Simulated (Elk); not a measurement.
# Does MnIn4 carry moments in Elk?, part 2 of 2

Wanted: the moments of MnIn4 and the energy gained by spin polarisation.

Elk 11.2.3 (patched build); AM05; all-electron APW+lo, Dirac cores, scalar-relativistic bands.

So far. Step 2 (Start 1: ferro +): After 25 cycles the largest moment stands at 0.888 μB.

## 3. Run 2 (no spin polarisation)

A run without seeds gives the energy of the state without moments.

File elk.in:

```
tasks
  0

xctype
  100 120 135

rgkmax
  7.0

nempty
  14

swidth
  0.002

epsengy
  1e-05

maxscl
  100

lmaxi
  2

lmaxapw
  10

lmaxo
  8

sppath
  './'

avec
  -5.68571347747 5.68571347747 5.68571347747
  5.68571347747 -5.68571347747 5.68571347747
  5.68571347747 5.68571347747 -5.68571347747

atoms
  2
  'Mn.in'
  1
  0.0000000000 0.0000000000 0.0000000000   0.000000 0.000000 0.000000
  'In.in'
  4
  0.0000000000 0.0000000000 0.5000000000   0.000000 0.000000 0.000000
  0.0000000000 0.5000000000 0.0000000000   0.000000 0.000000 0.000000
  0.5000000000 0.0000000000 0.0000000000   0.000000 0.000000 0.000000
  0.5000000000 0.5000000000 0.5000000000   0.000000 0.000000 0.000000

ngridk
  6 6 6
```

On the command line:

```sh
OMP_NUM_THREADS=4 elk
```

Numbers of over 12 decimals in the logs are rounded to 6 here.

Output:

```text
Warning(gndstate): core states of species 2 leak from the muffin-tin :   0.1906356983E-03

--- INFO.OUT ---
┌─────────────────────────┐
│ Elk code version 11.2.3 │
└─────────────────────────┘

All units are atomic (Hartree, Bohr, etc.)

┌─────────────────────────────────────────────────┐
│ Ground-state run starting from atomic densities │
└─────────────────────────────────────────────────┘

Lattice vectors :
  -5.685713477       5.685713477       5.685713477
   5.685713477      -5.685713477       5.685713477
   5.685713477       5.685713477      -5.685713477

Species : 1 (Mn)
 parameters loaded from : Mn.in
 name : manganese
 nuclear charge    :   -25.00000000
 electronic charge :    25.00000000
 atomic mass :    100145.9370
 muffin-tin radius :    2.339506709
 number of radial points in muffin-tin :    993
 inner part over the whole radius :   0.9872760542E-02
 number on inner part of muffin-tin    :    699
 approximate nuclear radius :   0.7074591925E-04
 number of mesh points to nuclear radius :    330
 atomic positions (lattice), magnetic fields (Cartesian) :
  1 :   0.00000000  0.00000000  0.00000000    0.00000000  0.00000000  0.00000000

Species : 2 (In)
 parameters loaded from : In.in
 name : indium
 nuclear charge    :   -49.00000000
 electronic charge :    49.00000000
 atomic mass :    209300.4102
 muffin-tin radius :    2.534465601
 number of radial points in muffin-tin :   1193
 inner part over the whole radius :   0.9882925111E-02
 number on inner part of muffin-tin    :    849
 approximate nuclear radius :   0.8768807633E-04
 number of mesh points to nuclear radius :    428
 atomic positions (lattice), magnetic fields (Cartesian) :
  1 :   0.00000000  0.00000000  0.50000000    0.00000000  0.00000000  0.00000000
  2 :   0.00000000  0.50000000  0.00000000    0.00000000  0.00000000  0.00000000
  3 :   0.50000000  0.00000000  0.00000000    0.00000000  0.00000000  0.00000000
  4 :   0.50000000  0.50000000  0.50000000    0.00000000  0.00000000  0.00000000

Total number of atoms per unit cell :    5
Total muffin-tin volume :    326.4136662
 ratio of muffin-tin to unit cell volume :   0.4439698019

Spin treatment :
 spin-unpolarised

Number of Bravais lattice symmetries :   48
Number of crystal symmetries         :   48
Crystal has inversion symmetry
Real symmetric eigensolver will be used

k-point grid :      6     6     6
k-point offset :    0.000000000       0.000000000       0.000000000
k-point set is reduced with full crystal symmetry group
Total number of k-points :       16

Muffin-tin radius times maximum |G+k| :    7.000000000
 using average radius
Maximum |G+k| for APW functions       :    2.805078513
Maximum (1/2)|G+k|²                   :    3.934232732
Maximum |G| for potential and density :    12.00000000
Constant for pseudocharge density :    8
 order of it for each species :   15  15
 order of it for pair densities of each species (exact exchange by exxq0 0: 17) :    8  10
Radial integration step length :    1

G-vector grid sizes :     40    40    40
Number of G-vectors :    21457

Maximum angular momentum used for
 APW functions            :   10
 outer part of muffin-tin :    8
 inner part of muffin-tin :    2

Number of empty states         :     70
Total number of valence states :    116
Total number of core states    :    130

Third-order local-orbitals added for an l without core states : T
Total number of local-orbitals :     91

Using Libxc version 7.0.0
Exchange-correlation functional :    100   120   135
 gga_x_am05; gga_c_am05
 gradient requirement :    2
 generalised gradient approximation (GGA)

Smearing type :    3
 Fermi-Dirac
Smearing width :   0.2000000000E-02
Effective electronic temperature (K) :    631.5500496

Mixing type :    3
 Broyden mixing, J. Phys. A: Math. Gen. 17, L317 (1984)

Kohn-Sham potential initialised from atomic data

┌──────────────────────────────┐
│ Self-consistent loop started │
└──────────────────────────────┘

┌─────────────────┐
│ Loop number : 1 │
└─────────────────┘

Energies :
 Fermi                       :     0.108297
 sum of occupied eigenvalues :     -14839.410823402
 electron kinetic            :      25870.373565440
 core electron kinetic       :      24901.407255084
 Coulomb                     :     -49867.194431061
 Coulomb potential           :     -39789.928056050
 nuclear-nuclear             :     -2669.0940965415
 electron-nuclear            :     -54675.334694539
 Hartree                     :      7477.2343600192
 Madelung                    :     -29972.230403036
 xc potential                :     -919.85633279185
 exchange                    :     -652.32908434254
 correlation                 :     -19.472611220981
 electron entropic           :    -0.10554089069249E-02
 total energy                :     -24668.623616594

Density of states at Fermi energy :    75.04401243
 (states/Hartree/unit cell)

Estimated indirect band gap :   0.5391354309E-02
 from k-point 10 to k-point 4
Estimated direct band gap   :   0.1056304241E-01
 at k-point 3

Charges :
 core                        :    130.0000000
 valence                     :    91.00000000
 interstitial                :    6.486300525
 muffin-tins (core leakage)
  species : 1 (Mn)
   atom 1                    :    26.66326351     ( -0.2232066354E-06)
  species : 2 (In)
   atom 1                    :    46.96260899     (  0.2004453804E-03)
   atom 2                    :    46.96260899     (  0.2004453804E-03)
   atom 3                    :    46.96260899     (  0.2004453804E-03)
   atom 4                    :    46.96260899     (  0.2004453804E-03)
 total in muffin-tins        :    214.5136995
 total calculated charge     :    220.9990290
 total charge                :    221.0000000
 error                       :   0.9710250634E-03

[... earlier loops left out ...]

┌──────────────────┐
│ Loop number : 23 │
└──────────────────┘

Energies :
 Fermi                       :     0.248918
 sum of occupied eigenvalues :     -14823.973573739
 electron kinetic            :      25867.846700997
 core electron kinetic       :      24903.284229254
 Coulomb                     :     -49867.208857592
 Coulomb potential           :     -39805.070847478
 nuclear-nuclear             :     -2669.0940965415
 electron-nuclear            :     -54658.933914951
 Hartree                     :      7460.8191539003
 Madelung                    :     -29964.673433853
 xc potential                :     -886.74942725810
 exchange                    :     -651.02456226661
 correlation                 :     -19.424775701936
 electron entropic           :    -0.12878521487155E-02
 total energy                :     -24669.812782416

Density of states at Fermi energy :    103.1008984
 (states/Hartree/unit cell)

Estimated indirect band gap :   0.2039787827E-02
 from k-point 15 to k-point 13
Estimated direct band gap   :   0.2271351838E-02
 at k-point 15

Charges :
 core                        :    130.0000000
 valence                     :    91.00000000
 interstitial                :    7.712123232
 muffin-tins (core leakage)
  species : 1 (Mn)
   atom 1                    :    23.93396422     ( -0.2232063352E-06)
  species : 2 (In)
   atom 1                    :    47.33847814     (  0.1906356983E-03)
   atom 2                    :    47.33847814     (  0.1906356983E-03)
   atom 3                    :    47.33847814     (  0.1906356983E-03)
   atom 4                    :    47.33847814     (  0.1906356983E-03)
 total in muffin-tins        :    213.2878768
 total calculated charge     :    220.9991052
 total charge                :    221.0000000
 error                       :   0.8947792132E-03

┌──────────────────────────────┐
│ Self-consistent loop stopped │
└──────────────────────────────┘

Warning : core states of species 2 leak from the muffin-tin :   0.1906356983E-03

Wrote STATE.OUT
```

Wall time 31 s (4 threads of Arm Neoverse V2, shared host); peak memory 0.22 GiB; 1.9 min of CPU time.

This step gave:

```yaml
density_of_states_at_the_fermi_level: 3.789 states/eV/cell
final_state: non-magnetic (no spin polarisation)
```

It lies 37.7 meV a seeded atom over the first start.

## 4. An attempt with other settings

A slip in the input shows what the program catches and what it lets pass.

File elk.in:

```
tasks
  0

xctype
  100 120 135

rgkmax
  high

nempty
  14

swidth
  0.002

reducebf
  0.5

epsengy
  1e-05

maxscl
  75

lmaxi
  2

lmaxapw
  10

lmaxo
  8

spinpol
  .true.

sppath
  './'

avec
  -5.68571347747 5.68571347747 5.68571347747
  5.68571347747 -5.68571347747 5.68571347747
  5.68571347747 5.68571347747 -5.68571347747

atoms
  2
  'Mn.in'
  1
  0.0000000000 0.0000000000 0.0000000000   0.000000 0.000000 -0.262500
  'In.in'
  4
  0.0000000000 0.0000000000 0.5000000000   0.000000 0.000000 0.000000
  0.0000000000 0.5000000000 0.0000000000   0.000000 0.000000 0.000000
  0.5000000000 0.0000000000 0.0000000000   0.000000 0.000000 0.000000
  0.5000000000 0.5000000000 0.5000000000   0.000000 0.000000 0.000000

ngridk
  6 6 6
```

On the command line:

```sh
OMP_NUM_THREADS=4 elk
```

Output:

```text
┌─────────────────────────────────┐
│ Elk code version 11.2.3 started │
└─────────────────────────────────┘

Error(readinput): error reading from elk.in
Problem occurred in 'rgkmax' block
Check input convention in manual
```

Wall time 0.01 s (4 threads); peak memory 0.05 GiB.

The program refused the input before any cycle.

The program's message: “Error(readinput): error reading from elk.in”

The fault put into the input: a word for a number.

The value must be typed in digits.

## 5. Ranking

These are free energies at a smearing of 0.0544 eV, so its entropy term is in the differences. They are divided by the number of seeded atoms, so that cells of unlike size compare.

Orders:

| start | final state | typed order kept | energy over the lowest (meV a seeded atom) | largest sphere moment (μB) | net moment (μB a primitive cell) | DOS at the Fermi level (states/eV a primitive cell) | mesh matched | CPU time (s) |
| --- | --- | --- | --- | --- | --- | --- | --- | --- |
| ferro + | ferromagnetic | yes | 0 | 0.8885 | 0.7074 | 2.225 | yes | 1315 |
| no spin polarisation | non-magnetic | - | 37.74 | 0 | 0 | 3.789 | yes | 112.8 |

## 6. The lowest state with spin–orbit coupling

Orbital moments arise only with spin–orbit coupling, and measured moments hold them.

The run goes on from the saved lowest state, with the moments along the z axis of the cell.

Edit elk.in of step 4 so:

```diff
@@ -1,3 +1,4 @@
 tasks
-  0
+  1
+  15
 
@@ -7,3 +8,3 @@
 rgkmax
-  high
+  7.0
 
@@ -22,6 +23,6 @@
 maxscl
-  75
+  100
 
 lmaxi
-  2
+  3
 
@@ -34,2 +35,8 @@
 spinpol
+  .true.
+
+spinorb
+  .true.
+
+cmagz
   .true.
@@ -48,3 +55,3 @@
   1
-  0.0000000000 0.0000000000 0.0000000000   0.000000 0.000000 -0.262500
+  0.0000000000 0.0000000000 0.0000000000   0.000000 0.000000 -0.000262
   'In.in'
```

On the command line:

```sh
OMP_NUM_THREADS=4 elk
```

Output:

```text
Warning(gndstate): core states of species 2 leak from the muffin-tin :   0.1905057239E-03
Warning(chksvso): spin-orbit splittings by the second variation are low [figures from our tests cut]: local-orbitals by j (lorbdm 7 and 8, zora) mend levels alone

--- INFO.OUT ---
┌─────────────────────────┐
│ Elk code version 11.2.3 │
└─────────────────────────┘

All units are atomic (Hartree, Bohr, etc.)

┌──────────────────────────────────────────┐
│ Ground-state run resuming from STATE.OUT │
└──────────────────────────────────────────┘

Lattice vectors :
  -5.685713477       5.685713477       5.685713477
   5.685713477      -5.685713477       5.685713477
   5.685713477       5.685713477      -5.685713477

Species : 1 (Mn)
 parameters loaded from : Mn.in
 name : manganese
 nuclear charge    :   -25.00000000
 electronic charge :    25.00000000
 atomic mass :    100145.9370
 muffin-tin radius :    2.339506709
 number of radial points in muffin-tin :    993
 inner part over the whole radius :   0.9872760542E-02
 number on inner part of muffin-tin    :    699
 approximate nuclear radius :   0.7074591925E-04
 number of mesh points to nuclear radius :    330
 atomic positions (lattice), magnetic fields (Cartesian) :
  1 :   0.00000000  0.00000000  0.00000000    0.00000000  0.00000000  0.00000000

Species : 2 (In)
 parameters loaded from : In.in
 name : indium
 nuclear charge    :   -49.00000000
 electronic charge :    49.00000000
 atomic mass :    209300.4102
 muffin-tin radius :    2.534465601
 number of radial points in muffin-tin :   1193
 inner part over the whole radius :   0.9882925111E-02
 number on inner part of muffin-tin    :    849
 approximate nuclear radius :   0.8768807633E-04
 number of mesh points to nuclear radius :    428
 atomic positions (lattice), magnetic fields (Cartesian) :
  1 :   0.00000000  0.00000000  0.50000000    0.00000000  0.00000000  0.00000000
  2 :   0.00000000  0.50000000  0.00000000    0.00000000  0.00000000  0.00000000
  3 :   0.50000000  0.00000000  0.00000000    0.00000000  0.00000000  0.00000000
  4 :   0.50000000  0.50000000  0.50000000    0.00000000  0.00000000  0.00000000

Total number of atoms per unit cell :    5
Total muffin-tin volume :    326.4136662
 ratio of muffin-tin to unit cell volume :   0.4439698019

Spin treatment :
 spin-polarised
 spin-orbit coupling
 global magnetic field (Cartesian) :    0.000000000       0.000000000       0.000000000
 collinear magnetisation in z-direction

Number of Bravais lattice symmetries :   48
Number of crystal symmetries         :    8
Crystal has inversion symmetry
Real symmetric eigensolver will be used

k-point grid :      6     6     6
k-point offset :    0.000000000       0.000000000       0.000000000
k-point set is reduced with full crystal symmetry group
Total number of k-points :       36

Muffin-tin radius times maximum |G+k| :    7.000000000
 using average radius
Maximum |G+k| for APW functions       :    2.805078513
Maximum (1/2)|G+k|²                   :    3.934232732
Maximum |G| for potential and density :    12.00000000
Constant for pseudocharge density :    8
 order of it for each species :   15  15
 order of it for pair densities of each species (exact exchange by exxq0 0: 17) :    8  10
Radial integration step length :    1

G-vector grid sizes :     40    40    40
Number of G-vectors :    21457

Maximum angular momentum used for
 APW functions            :   10
 outer part of muffin-tin :    8
 inner part of muffin-tin :    3

Number of empty states         :     70
Total number of valence states :    232
Total number of core states    :    130

Third-order local-orbitals added for an l without core states : T
Total number of local-orbitals :     91

Using Libxc version 7.0.0
Exchange-correlation functional :    100   120   135
 gga_x_am05; gga_c_am05
 gradient requirement :    2
 generalised gradient approximation (GGA)

Smearing type :    3
 Fermi-Dirac
Smearing width :   0.2000000000E-02
Effective electronic temperature (K) :    631.5500496

Mixing type :    3
 Broyden mixing, J. Phys. A: Math. Gen. 17, L317 (1984)

Potential read in from STATE.OUT

┌──────────────────────────────┐
│ Self-consistent loop started │
└──────────────────────────────┘

[... earlier loops left out ...]

┌──────────────────┐
│ Loop number : 15 │
└──────────────────┘

Energies :
 Fermi                       :     0.247772
 sum of occupied eigenvalues :     -14824.133595613
 electron kinetic            :      25867.755257097
 core electron kinetic       :      24903.319557282
 Coulomb                     :     -49867.135049384
 Coulomb potential           :     -39805.134420258
 nuclear-nuclear             :     -2669.0940965415
 electron-nuclear            :     -54658.711367166
 Hartree                     :      7460.6704143241
 Madelung                    :     -29964.567839255
 xc potential                :     -886.73764372551
 xc effective B-field        :    -0.16788758416965E-01
 external B-field            :      0.000000
 exchange                    :     -651.02940913887
 correlation                 :     -19.423331739299
 electron entropic           :    -0.80586110342264E-03
 total energy                :     -24669.833339026
 (external B-field energy excluded from total)

Density of states at Fermi energy :    59.39769212
 (states/Hartree/unit cell)

Estimated indirect band gap :   0.3495439505E-03
 from k-point 20 to k-point 20
Estimated direct band gap   :   0.3495439505E-03
 at k-point 20

Charges :
 core                        :    130.0000000
 valence                     :    91.00000000
 interstitial                :    7.712490629
 muffin-tins (core leakage)
  species : 1 (Mn)
   atom 1                    :    23.93071657     ( -0.2232063299E-06)
  species : 2 (In)
   atom 1                    :    47.33919820     (  0.1905057239E-03)
   atom 2                    :    47.33919820     (  0.1905057239E-03)
   atom 3                    :    47.33919820     (  0.1905057239E-03)
   atom 4                    :    47.33919820     (  0.1905057239E-03)
 total in muffin-tins        :    213.2875094
 total calculated charge     :    220.9991303
 total charge                :    221.0000000
 error                       :   0.8697054501E-03

Moments :
 interstitial                :  -0.5840656762E-01
 muffin-tins
  species : 1 (Mn)
   atom 1                    :   0.8854322424
  species : 2 (In)
   atom 1                    :  -0.3044947815E-01
   atom 2                    :  -0.3044947815E-01
   atom 3                    :  -0.3044947815E-01
   atom 4                    :  -0.3044947815E-01
 total in muffin-tins        :   0.7636343298
 total moment                :   0.7052277622

┌──────────────────────────────┐
│ Self-consistent loop stopped │
└──────────────────────────────┘

Warning : core states of species 2 leak from the muffin-tin :   0.1905057239E-03

Wrote STATE.OUT
```

Elapsed: 12 min, on 4 threads; peak memory 0.72 GiB; 48 min of CPU time.

Spin moment in the muffin-tin sphere by atom:

| atom | spin moment in the muffin-tin sphere (μB) |
| --- | --- |
| Mn1 | 0.885 |
| In2 | -0.030 |
| In3 | -0.030 |
| In4 | -0.030 |
| In5 | -0.030 |

This step gave:

| Quantity | Value |
| --- | --- |
| density of states at the Fermi level | 2.183 states/eV/cell |
| moment between the spheres | -0.05841 μB |
| magnetization | 0.7052 μB |
| final state | ferromagnetic |

Orbital moment <L> in the sphere by atom:

| atom | x (μB) | y (μB) | z (μB) | size |
| --- | --- | --- | --- | --- |
| Mn1 | 0.0000 | 0.0000 | -0.0027 | 0.0027 |
| In2 | 0.0005 | 0.0005 | 0.0001 | 0.0007 |
| In3 | -0.0005 | 0.0005 | 0.0001 | 0.0007 |
| In4 | 0.0005 | -0.0005 | 0.0001 | 0.0007 |
| In5 | -0.0005 | -0.0005 | 0.0001 | 0.0007 |

## 7. What came out

```
lower run                                                            : with moments
largest site moment                                                  : 0.888 μB
energy gained by spin polarisation                                   : 37.7 meV a seeded atom
with spin–orbit coupling: largest spin moment and its orbital moment : 0.885 and -0.00265 μB
```

In words: The crystal holds moments, up to 0.888 μB, and gains 37.7 meV a seeded atom by them. The orbital moment is almost quenched. No antiferromagnetic order was tried, so the session says nothing on how the moments order.

[Logs and program files are shortened in this print: banners, set-up blocks, solver, clock and traceback lines can be left out without a mark of their own.]

[Logs are printed without paths, hosts, clocks, repeated set-up lines and the standing remarks that a program may print on its own settings, such as how far it seeks lower states.]

[Hosts, paths, dates, database ids (printed as entryN), source tags and the programs' standing remarks are cut or masked in the printed files.]

[Where a cell is said to come from a database of computed structures, the database is the Materials Project.]
